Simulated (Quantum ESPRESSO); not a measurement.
# Bands by layer and vacuum level of monolayer T-VS2, part 5 of 5

Wanted: the bands by layer, the work function or ionisation potential, and valence spectra of monolayer T-VS2.

Quantum ESPRESSO 7.5; DFT, PBEsol, plane waves, ultrasoft GBRV pseudopotentials, scalar-relativistic.

So far, work function, upper face (eV): step 5 (planar potential and vacuum level) 5.62.

## Step 6: Bands by layer (continued)

A(k,E), middle over k along the path and E. Zero: Fermi level.

Ten even steps from '_' (0.02 eV⁻¹) to '@' (2.72 eV⁻¹), each cell a mean:
```
**==::::..::--++==--::______::----------::........::----++**
::------------::....__________..::--::................::--::
::::::------::::..______________..::::::--------------::::::
%%%%####**++======--..______..::==++++************######%%%%
@@@@@@@@%%##**++++++==--::--==========++++********##%%@@@@@@
++++++========------==++**++==----::::::::----====++++++++++
........::::----::::--++**++--::::::::::::::::::----::......
______________......--++++++==::::::::::::::::::::..________
____________....::----......--------::..........____________
________....__..::::..........::....::::::........__________
__........__..::::..____..____....______..::::::::::::....__
====::....::--::......::::::....::::::............::::--====
::::--====::..::::--==******++--::--::::::--========--::::::
____..::--::::....----......----......::--::::::::::::::..__
__....__..::==----..__________..--------..____________....__
--::::::------==--....________..--====::................::--
::::::::....____..::--::::::--::..____....____________..::::
______________________......____________......____......____
____________________________________________........________
____________________________________________________________
____________________________________________________________
____________________________________________________________
```
Columns: k along the path (Å⁻¹) from 0 to 3.03; rows upwards: E (eV) from -7.7 to 2.86.

Peaks of A(k,E) at the labelled points: for each region the eleven nearest the zero at most, each over 6 % of that point's highest, and the highest may be left out; weight and spread sum the levels within three half widths or 0.3 eV, so near peaks share levels. Peaks of the spectral function, the first 40 of 63 rows:

| point | weight on | E (eV) | A (1/eV) | weight near the peak | rms spread of levels (eV) |
| --- | --- | --- | --- | --- | --- |
| K | total | -4.74 | 8.505 | 6 | 0.081 |
| K | total | -2.8 | 6.794 | 6 | 0.184 |
| K | total | 0.72 | 4.867 | 6 | 0.336 |
| K | total | 1.2 | 4.213 | 5 | 0.243 |
| K | total | 2.6 | 4.532 | 4 | 0.139 |
| K | total | 2.78 | 4.505 | 4 | 0.139 |
| K | top | -4.74 | 2.249 | 1.593 | 0.082 |
| K | top | -3.12 | 1.616 | 1.817 | 0.191 |
| K | top | -2.8 | 1.91 | 1.817 | 0.191 |
| K | top | 0.7 | 0.478 | 0.519 | 0.301 |
| K | top | 1.22 | 0.442 | 0.487 | 0.26 |
| K | top | 2.6 | 0.83 | 0.738 | 0.139 |
| K | top | 2.78 | 0.819 | 0.738 | 0.139 |
| K | middle | -4.76 | 1.533 | 1.053 | 0.075 |
| K | middle | -2.8 | 1.838 | 1.273 | 0.105 |
| K | middle | 0.32 | 1.682 | 2.582 | 0.229 |
| K | middle | 0.72 | 3.071 | 3.864 | 0.338 |
| K | middle | 1.2 | 2.669 | 3.197 | 0.242 |
| K | middle | 2.6 | 2.058 | 1.807 | 0.139 |
| K | middle | 2.78 | 2.061 | 1.807 | 0.139 |
| Γ | total | -5.24 | 3.023 | 2 | 0.058 |
| Γ | total | -3.08 | 5.502 | 4 | 0.088 |
| Γ | total | -1.78 | 3.561 | 2 | 0.002 |
| Γ | total | -0.52 | 4.316 | 4 | 0.299 |
| Γ | total | 0.14 | 11 | 8 | 0.182 |
| Γ | top | -5.22 | 0.761 | 0.508 | 0.058 |
| Γ | top | -3.06 | 0.837 | 0.597 | 0.088 |
| Γ | top | -1.78 | 0.979 | 0.577 | 0.002 |
| Γ | top | 0.16 | 2.624 | 1.834 | 0.153 |
| Γ | middle | -5.24 | 1.131 | 0.748 | 0.058 |
| Γ | middle | -3.08 | 2.338 | 1.718 | 0.088 |
| Γ | middle | -1.78 | 0.613 | 0.285 | 0.002 |
| Γ | middle | -0.52 | 2.46 | 2.669 | 0.299 |
| Γ | middle | 0.08 | 3.123 | 2.158 | 0.209 |
| M | total | -5.94 | 3.147 | 2 | 0.049 |
| M | total | -4.72 | 3.417 | 2 | 0.012 |
| M | total | -3.2 | 4.775 | 4 | 0.155 |
| M | total | -2.26 | 3.767 | 2 | 0.014 |
| M | total | -1.48 | 3.723 | 2 | 0.006 |
| M | total | -0.84 | 2.326 | 2 | 0.24 |

States with weight above 0.08 nearest the zero at K of the zone, within the window kept, -6.0 to 3.0 eV (levels that the program groups as degenerate share a row):

| E (eV) | weight, total | weight, top | weight, middle | spin |
| --- | --- | --- | --- | --- |
| -3.18 | 1.00 | 0.36 | 0.04 | up |
| -3.15 | 1.00 | 0.36 | 0.04 | down |
| -2.84 | 2.00 | 0.54 | 0.61 | up |
| -2.73 | 2.00 | 0.55 | 0.58 | down |
| 0.27 | 1.00 | 0.03 | 0.67 | up |
| 0.69 | 2.00 | 0.23 | 1.25 | up |
| 0.88 | 1.00 | 0.03 | 0.66 | down |
| 1.23 | 2.00 | 0.22 | 1.28 | down |
| 2.56 | 2.00 | 0.37 | 0.89 | up |
| 2.83 | 2.00 | 0.36 | 0.92 | down |

States with weight above 0.08 nearest the zero at Γ of the zone, within the window kept, -6.0 to 3.0 eV (levels that the program groups as degenerate share a row):

| E (eV) | weight, total | weight, top | weight, middle | spin |
| --- | --- | --- | --- | --- |
| -3.17 | 2.00 | 0.29 | 0.89 | up |
| -2.99 | 2.00 | 0.31 | 0.83 | down |
| -1.78 | 1.00 | 0.29 | 0.14 | up |
| -1.77 | 1.00 | 0.29 | 0.14 | down |
| -0.53 | 2.00 | 0.08 | 1.34 | up |
| 0.07 | 2.00 | 0.09 | 1.33 | down |
| 0.11 | 1.00 | 0.18 | 0.31 | up |
| 0.16 | 2.00 | 0.69 | 0.10 | down |
| 0.20 | 2.00 | 0.69 | 0.10 | up |
| 0.67 | 1.00 | 0.18 | 0.32 | down |

States with weight above 0.08 nearest the zero at M of the zone, within the window kept, -6.0 to 3.0 eV (levels that the program groups as degenerate share a row):

| E (eV) | weight, total | weight, top | weight, middle | spin |
| --- | --- | --- | --- | --- |
| -2.28 | 1.00 | 0.31 | 0.21 | up |
| -2.25 | 1.00 | 0.31 | 0.21 | down |
| -1.49 | 1.00 | 0.31 | 0.10 | down |
| -1.48 | 1.00 | 0.31 | 0.10 | up |
| -0.84 | 1.00 | 0.17 | 0.40 | up |
| -0.36 | 1.00 | 0.17 | 0.40 | down |
| 0.43 | 1.00 | 0.01 | 0.90 | up |
| 0.94 | 1.00 | 0.04 | 0.74 | up |
| 1.04 | 1.00 | 0.01 | 0.90 | down |
| 1.56 | 1.00 | 0.03 | 0.75 | down |

## Step 7: Summary of results

```json
{"work function": "5.62 eV"}
```

What this shows: The Fermi level of monolayer T-VS2 lies 5.62 eV below the vacuum. The state is magnetic, reached from one typed start. The structure comes from a computed Materials Project entry, not from a measurement. The in-plane lattice is the parent's, not this functional's own. Small or evenly spaced maxima in the DOS and spectra can be ripples of the k-mesh.

Wall times in the study that this comes from, which may hold more runs than are used here (VS2, 3 atoms, cutoff 544.2 eV), on shared hosts:

| program | run | level | k-mesh | hardware | wall time |
| --- | --- | --- | --- | --- | --- |
| Quantum ESPRESSO's pw.x | SCF | PBEsol, spin-polarised | 8×8×8 | 8 MPI ranks of Arm Neoverse N1 | 82 s |
| Quantum ESPRESSO's pw.x | relaxation of atoms | PBEsol+D3(BJ), spin-polarised | 12×12×1 | 8 MPI ranks of Arm Neoverse N1 | 2.1 min |
| Quantum ESPRESSO's pw.x | SCF | PBEsol, spin-polarised | 12×12×1 | 8 MPI ranks of Arm Neoverse N1 | 56 s |
| Quantum ESPRESSO's pp.x and average.x | post-processing | PBEsol | 12×12×1 | 1 thread of Arm Neoverse N1 | 2.5 s |
| Quantum ESPRESSO's pw.x | bands at fixed density | PBEsol, spin-polarised | – | 8 MPI ranks of Arm Neoverse N1 | 46 s |

Each time is that of one step. Some steps read the files of earlier runs, which need not all be listed here.

[Logs are printed without paths, hosts, clocks, repeated set-up lines and the standing remarks that a program may print on its own settings, such as how far it seeks lower states.]

[Hosts, paths, dates, database ids (printed as entryN), source tags and the programs' standing remarks are cut or masked in the printed files.]

[Maps of the electrostatic potential energy from the unnamed code leave out the sawtooth potential of an applied field or a dipole correction, so their vacuum need not be flat; work functions include it.]
